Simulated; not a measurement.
# Cr_Si in SiC (F-43m): charge-transition levels and formation energies

Aim: at which Fermi levels does Cr_Si in SiC (F-43m) change its charge? The model is a cell of 54 host atoms with 1 Si taken out and 1 Cr put in.

Program: an electronic-structure code. Level of theory: place-levels on r2SCAN runs: charge-transition levels and formation energies with image-charge correction and potential alignment at the atomic sites; PAW set soft_1. Results are calculated unless marked as measured.

**What experiment says.**

For SiC, cubic 3C zincblende (literature value), “Insight into the structural, elastic and electronic properties of a new orthorhombic 6O-SiC polytype” (2020, pmc:7200658) quotes earlier work: band gap (indirect gap) 2.4 eV [literature value; measurement temperature and method not stated].

In doubt: warnings of the run leave room for a lower electronic state (in some of the runs), so energies may not be the lowest and differences between runs may mislead.

## 1. Set-up

The cell holds 54 atoms: 26 Si, 27 C and 1 Cr. Its edges and angles: a = 9.242 Å, b = 9.242 Å, c = 9.242 Å, α = 60.0°, β = 60.0°, γ = 60.0°. It derives from SiC (space group F-43m). Nearest the centre at fractional (0.333, 0.667, 0.667): Cr35 at 0.00 Å, C30 at 1.89 Å, C34 at 1.89 Å, C36 at 1.89 Å, C18 at 1.89 Å, Si25 at 3.08 Å, Si23 at 3.08 Å, Si13 at 3.08 Å.

Structure file:

```xyz
54
Lattice="0.0000 6.5349 6.5349 6.5349 0.0000 6.5349 6.5349 6.5349 0.0000" Properties=species:S:1:pos:R:3 pbc="T T T"
Si    0.0000    0.0000    0.0000
C     1.0891    1.0891    1.0891
Si    2.1783    2.1783    0.0000
C     3.2674    3.2674    1.0891
Si    4.3566    4.3566    0.0000
C     5.4457    5.4457    1.0891
Si    2.1783    0.0000    2.1783
C     3.2674    1.0891    3.2674
Si    4.3566    2.1783    2.1783
C     5.4457    3.2674    3.2674
Si    6.5349    4.3566    2.1783
C     7.6240    5.4457    3.2674
Si    4.3566    0.0000    4.3566
C     5.4457    1.0891    5.4457
Si    6.5349    2.1783    4.3566
C     7.6240    3.2674    5.4457
Si    8.7132    4.3566    4.3566
C     9.8023    5.4457    5.4457
Si    0.0000    2.1783    2.1783
C     1.0891    3.2674    3.2674
Si    2.1783    4.3566    2.1783
C     3.2674    5.4457    3.2674
Si    4.3566    6.5349    2.1783
C     5.4457    7.6240    3.2674
Si    2.1783    2.1783    4.3566
C     3.2674    3.2674    5.4457
Si    4.3566    4.3566    4.3566
C     5.4457    5.4457    5.4457
Si    6.5349    6.5349    4.3566
C     7.6240    7.6240    5.4457
Si    4.3566    2.1783    6.5349
C     5.4457    3.2674    7.6240
Si    6.5349    4.3566    6.5349
C     7.6240    5.4457    7.6240
Cr    8.7132    6.5349    6.5349
C     9.8023    7.6240    7.6240
Si    0.0000    4.3566    4.3566
C     1.0891    5.4457    5.4457
Si    2.1783    6.5349    4.3566
C     3.2674    7.6240    5.4457
Si    4.3566    8.7132    4.3566
C     5.4457    9.8023    5.4457
Si    2.1783    4.3566    6.5349
C     3.2674    5.4457    7.6240
Si    4.3566    6.5349    6.5349
C     5.4457    7.6240    7.6240
Si    6.5349    8.7132    6.5349
C     7.6240    9.8023    7.6240
Si    4.3566    4.3566    8.7132
C     5.4457    5.4457    9.8023
Si    6.5349    6.5349    8.7132
C     7.6240    7.6240    9.8023
Si    8.7132    8.7132    8.7132
C     9.8023    9.8023    9.8023
```

The host's dielectric constants go in as inputs: 7.06 for the electrons alone, 10.43 with the ions, computed on the host (DFPT, PBEsol, on the r2SCAN cell), and a cell off the functional's own equilibrium shifts the ionic part.

The cell's shortest repeat is 9.2 Å.

## 2. Charge states

Levels follow from differences of total energies between charge states, each relaxed by itself.

Random displacements of about 0.05 Å break the site symmetry at the start, so that the relaxation can reach a distorted minimum if there is one. Forces are taken on a 2×2×2 shifted mesh. The cell holds 1 electron more than the neutral one, with a uniform background that keeps it neutral on the whole. The electron count is odd, so at least one spin is unpaired; this run locks the moment at 1 μB.

The sampling was tested on the host first: at the k-points planned (1x1x1 shifted 0.25 0.25 0.25) its energy lies 0.119 eV an atom from the dense-mesh value, so the final energies take a denser sampling.

One of the inputs; charge, spin and start change from state to state.

Contents of qm1_M1.relax/input.yaml:

```yaml
crystal:
  lattice:
    - [0.0, 2.17829624, 2.17829624]
    - [2.17829624, 0.0, 2.17829624]
    - [2.17829624, 2.17829624, 0.0]
  atoms:
    - { symbol: Si, position: [0.0, 0.0, 0.0] }
    - { symbol: C, position: [0.25, 0.25, 0.25] }
  supercell: [3, 3, 3]
  defects: [{ substitution: { at: 34, symbol: Cr } }]
total_charge: -1
basis:
  ecutwfc: 500
  xc_grid: 2
hamiltonian:
  xc: r2scan
  pseudopotentials: { kind: paw, paw: { folder: soft_1 } }
kpoints:
  mp_grid: { grid: [2, 2, 2], shift: [0.5, 0.5, 0.5] }
magnetization:
  spin_polarized: true
  initial_magnetization: 1
  spin_locking: { lock_magnetization: hard }
scf:
  occupations: { method: fixed }
  max_iter: 80
output:
  forces: true
  charged_corrections: { epsilon: 7.06, static_epsilon: 10.43 }
relax:
  f_tol: 0.02
  max_steps: 80
  random_displacement: { amplitude: 0.05, seed: 6648 }
checkpoint:
  write: "../qm1_M1.relax.run"
  compress: false
  write_wavefunctions: true
  write_every: 100000
```

Run with:

```sh
dft run input.yaml --threads 4 --pin off --max-ram 7536MiB --backend cpu --events-out ev --progress --plain --runs-dir out
```

The run of this state that the levels use, under r2SCAN:

Contents of qm1_M1.point/input.yaml:

```yaml
crystal:
  checkpoint: "../qm1_M1.relax.run"
  host: checkpoint
total_charge: -1
basis:
  ecutwfc: 500
  xc_grid: 2
hamiltonian:
  xc: r2scan
  pseudopotentials: { kind: paw, paw: { folder: soft_1 } }
kpoints:
  mp_grid: { grid: [2, 2, 2], shift: [0.5, 0.5, 0.5] }
magnetization:
  spin_polarized: true
  initial_magnetization: 1
  spin_locking: { lock_magnetization: hard }
scf:
  occupations: { method: fixed }
  max_iter: 80
output:
  forces: true
  eigenvalues: true
  charged_corrections:
    epsilon: 7.06
    static_epsilon: 10.43
    defect_position: [0.333333, 0.666667, 0.666667]
  eigenstates: { localisation: true }
  populations: true
  efg: {}
checkpoint:
  read: "../qm1_M1.relax.run"
  write: "../qm1_M1.point.run"
  compress: false
  write_wavefunctions: false
  write_every: 100000
```

Relaxations under r2SCAN at a 2×2×2 shifted mesh; times on 4 threads of Arm Neoverse V1, shared host:

```tsv
charge	moment (μB)	occupations	outcome	steps	largest displacement against the far atoms (Å)	time
−1	1	fixed	converged	5	0.07	5.8 min
0	0	fixed	converged	7	0.04	8.8 min
0	2	fixed	converged	6	0.06	6.2 min
+1	1	fixed	converged	9	0.03	12 min
```

Single points under r2SCAN at a 2×2×2 shifted mesh; times on 4 threads of Arm Neoverse V1, shared host:

```tsv
charge	moment (μB)	occupations	outcome	time
−1	1	fixed	converged	66 s
0	0	fixed	converged	34 s
0	2	fixed	converged	66 s
+1	1	fixed	converged	69 s
```

Distances (Å) from Cr35 to the nearest atoms after relaxation with r2SCAN:

```tsv
charge	moment (μB)	1.	2.	3.	4.	5.	6.
−1	1	C 1.95	C 1.95	C 1.96	C 1.96	Si 3.08	Si 3.08
0	0	C 1.91	C 1.92	C 1.92	C 1.92	Si 3.07	Si 3.07
0	2	C 1.94	C 1.94	C 1.94	C 1.94	Si 3.08	Si 3.08
+1	1	C 1.90	C 1.90	C 1.91	C 1.91	Si 3.09	Si 3.09
```

## 3. place-levels, r2SCAN

A charged cell interacts with its images and the background, and its potential has another zero than the host's. place-levels removes the first by a point-charge model, screened by the static dielectric constant since the ions have relaxed around the charge, and the second by comparing potentials at atoms far from the defect.

The host is a run of the defect-free crystal in the same cutoffs, grids and k-points, so that basis and sampling errors cancel in part in the differences. The host is run in a cell of 2 atoms on a matching mesh. Its band edges are searched through the zone by a band path, so the gap is smaller than, or equal to, that on the mesh. Chemical potentials are energies per atom of Si (diamond) and Cr (bcc, antiferromagnetic), run with the same functional and cutoff.

Contents of levels.point.yaml:

```yaml
host:
  run: host.point.run
states: [qm1_M1.point.run, q0.point.run, q0_M2.point.run, qp1_M1.point.run]
geometry_from:
  qm1_M1.point.run: qm1_M1.relax.run
  q0.point.run: q0.relax.run
  q0_M2.point.run: q0_M2.relax.run
  qp1_M1.point.run: qp1_M1.relax.run
  host.point.run: host.relax.run
chemical_potentials:
  Si:
    energy: -639.06578
    dataset: <sha256 of the dataset>
  Cr:
    energy: -3382.701291
    dataset: "<sha256 of the dataset>"
epsilon: 7.06
static_epsilon: 10.43
vertical:
  - { from: qm1_M1.point.run, to: qm1_M1.point_neutral.run }
```

Run with:

```sh
dft place-levels levels.point.yaml -- --threads 4 --pin off --max-ram 7536MiB
```

Numbers of over 12 decimals in the logs are rounded to 6 here.

Output:

```text
[... repeated set-up lines and file paths are left out, and long positions are rounded to six places ...]
(+1/0) 0.084 eV above the valence edge, 1.626 eV under the conduction edge
(0/-1) 1.766 eV above the valence edge (+2.348 eV without the band-filling correction), in the conduction band
formation energy of charge +1: +2.289 eV with the Fermi level at the valence edge
formation energy of charge 0: +2.374 eV with the Fermi level at the valence edge
formation energy of charge -1: +4.140 eV with the Fermi level at the valence edge
vertical -1 to 0: no energy, since no alignment is typed
  the change from vertical[0].from (qm1_M1.point.run) to vertical[0].to (qm1_M1.point_neutral.run): by its potential at epsilon 7.06 it stands at 0.360 0.694 0.693, with an rms radius of about 3.7 Å (2.1 2.1 2.1 Å across the planes of the cell's vectors); [...]
  edges by r2scan, gap 1.710 eV; the host is sampled to repeats of 18.48 Å
  the defect's cells are sampled to repeats of 18.48 Å, like sampling
  charge +1: -26816.6412 eV with its correction of +0.318 eV, at epsilon 10.43, aligned at sites: +0.0757 eV, mean over 19 atomic sites at or beyond 4.62 Å from the defect at [0.3333, 0.6667, 0.6667], with +0.000000 for the charge's moments and without [...]
  charge 0: +0.000 eV for its dipole among its images, +0.000 omitted
  charge -1: -26795.4538 eV with its correction of +0.064 eV, at epsilon 10.43, aligned at sites: +0.1786 eV, mean over 19 atomic sites at or beyond 4.62 Å from the defect at [0.3333, 0.6667, 0.6667], with +0.000000 for the charge's moments and without [...]
  charge 0: states[1] (q0.point.run) stands 1.475 eV higher, with a moment of 0.00 μB against 2.00
  of states[3] (qp1_M1.point.run): how wide its charge is, is not read beside other atoms or cores, and a band state would take no correction. [...]
  of states[2] (q0_M2.point.run): stability_check_not_made
  of states[0] (qm1_M1.point.run): it parts from the run at its places by a charge that spreads by about 2.1 Å along one vector (1.3 Å or more is wide), by its potential at epsilon 7.06, taken for that of held ions (one typed too small widens it), where the [...]
  of states[1] (q0.point.run): band_overlap_at_count; of the run under geometry_from: band_overlap_at_count; of the run under geometry_from: earlier_solves_read_negative
  of vertical[0].from (qm1_M1.point.run): its moments are held at its close (magnetization.spin_locking), by a field of 0.062 eV a Bohr magneton, and its energy and levels are of the state that this holds: a run that lets them go can end lower; [...]
  of vertical[0].to (qm1_M1.point_neutral.run): band_overlap_at_count; minimisation_begun
```

Wall time 0.36 s (4 threads of Arm Neoverse V1, shared host).

Levels between the charges placed, in eV above the valence top:

```tsv
	gap (eV)	(+1/0)	(0/−1)
r2SCAN	1.71	0.08	1.77
```

Corrections by state:

```tsv
charge	moment (μB)	image terms and alignment (eV)	band filling (eV)	ε used	over the lowest of its charge, as the program ranks them, band filling apart (eV)
+1	1.0	0.318	-	10.43	0.000
0	2.0	0.000	-	-	0.000
−1	1.0	0.064	-0.582	10.43	0.000
0	0.0	0.000	-	-	1.475
```

The charged structures listed were also run neutral, and place-levels reads from each pair, by the potential or the spins, how wide the charge is by which they differ; that can be the carrier of either run.

```tsv
charge	rms radius (Å)	spread where it is widest against the cell (Å)	wide from (Å)	reading
−1	3.7	2.12	1.31	wide
```

The neutral runs of these pairs need not share the spin of the lowest neutral state, and very wide values only mean spread over the cell.

From the program's caveats on the states, each cut to its opening words:

- charge +1 (1 μB): how wide its charge is, is not read beside other atoms or cores, and a band state would take no correction
- charge +1 (1 μB): its alignment with the host at atomic sites is doubtful: the mean over the far sites moves by -0.1317 eV from their farther parts to their nearer, more than [...]
- charge +1 (1 μB), 0 (2 μB), −1 (1 μB): flagged: stability check not made
- charge −1 (1 μB): it parts from the run at its places by a charge that spreads by about 2.1 Å along one vector (1.3 Å or more is wide), by its potential at epsilon 7.06, taken [...]
- charge −1 (1 μB): a band-filling correction moves a carrier to the host's band edge, which changes its energy by -0.582 eV
- charge −1 (1 μB): its moments are held at its close (magnetization.spin_locking), by a field of 0.062 eV a Bohr magneton, and its energy and levels are of the state that this [...]
- charge 0: filled levels lie above empty ones at the fixed electron count

The host's formation energy from the elements is -0.356 eV per atom; it sets how far the chemical potentials can move.

Formation energies (eV), C-rich (Δμ(C) = 0.00 eV, Δμ(Si) = -0.71 eV, Δμ(Cr) = 0.00 eV):

```tsv
charge	Fermi level at the valence top	at the conduction bottom
+1	1.58	3.29
0	1.66	1.66
−1	3.43	1.72
```

Formation energies (eV), Si-rich (Δμ(Si) = 0.00 eV, Δμ(C) = -0.71 eV, Δμ(Cr) = 0.00 eV):

```tsv
charge	Fermi level at the valence top	at the conduction bottom
+1	2.29	4.00
0	2.37	2.37
−1	4.14	2.43
```

## 4. What came out

```json
{"gap of the host": "1.71 eV (r2SCAN)", "level (plus 1/0)": "0.08 eV above the valence top", "level (0/minus 1)": "1.77 eV above the valence top, past the conduction bottom (2.35 eV above the valence top without the band-filling term)", "lowest of the charges placed, just above the valence top (0.02 eV)": "+1", "lowest of the charges placed, just below the conduction bottom (0.02 eV)": "0", "lowest formation energy at mid-gap of the charges run, C-rich": "1.66 eV", "lowest formation energy at mid-gap of the charges run, Si-rich": "2.37 eV"}
```

In words: Of the charges placed (−1, 0 and +1), the lowest changes at 0.08 eV (+1/0) above the valence top, in a gap of 1.71 eV. (+1/0) lies nearer to a band edge than the share of the finite-size correction in it (0.32 eV), and that correction holds for a localised charge alone. (+1/0) lies 0.08 eV from a band edge, less than the doubt on such levels. Charges above +1 were not placed, so these runs say nothing of levels that involve them. States placed: +1 at 1 μB; 0 at 2 μB and 0 μB; −1 at 1 μB. Other spin states or structures, where not listed, weren't placed. The program finds carriers beyond a band edge of the host and adds a band-filling term at charge −1 (-0.58 eV); steps to such a charge show no bound level, and a defect level inside a band would be read the same way. Cr is taken at its element; compounds, which aren't counted here, bound the chemical potentials and would shift these formation energies. The program doubts the alignment of potentials for at least one state, a sign that the cell is small. What this leaves open: r2SCAN makes the gap too small and tends to spread out bound carriers.

Computed beside measured:

```
                             quantity  measured           r2SCAN
band gap (least gap of the host) (eV)       2.4  1.71 (-0.69 eV)
```

Measured values from pmc:7200658 (2020).

Verdict: The band gap is off by -0.69 eV. Local and semilocal functionals usually give gaps below the measured ones. Zero-point and thermal motion shift the measured gap.

[Logs are printed without paths, hosts, clocks, repeated set-up lines and the standing remarks that a program may print on its own settings, such as how far it seeks lower states.]

[Hosts, paths, dates, database ids (printed as entryN), source tags and the programs' standing remarks are cut or masked in the printed files.]

[Where a table of states has a column of steps, it counts the stored structures, which are thinned; the runs took as many ionic steps or more.]

[A defect's name tells the site on which it was built; relaxed atoms can leave that site.]

[For some hosts the program warned that the k-mesh of the response run may be too coarse for force constants and the static dielectric constant; such warnings are not shown here.]
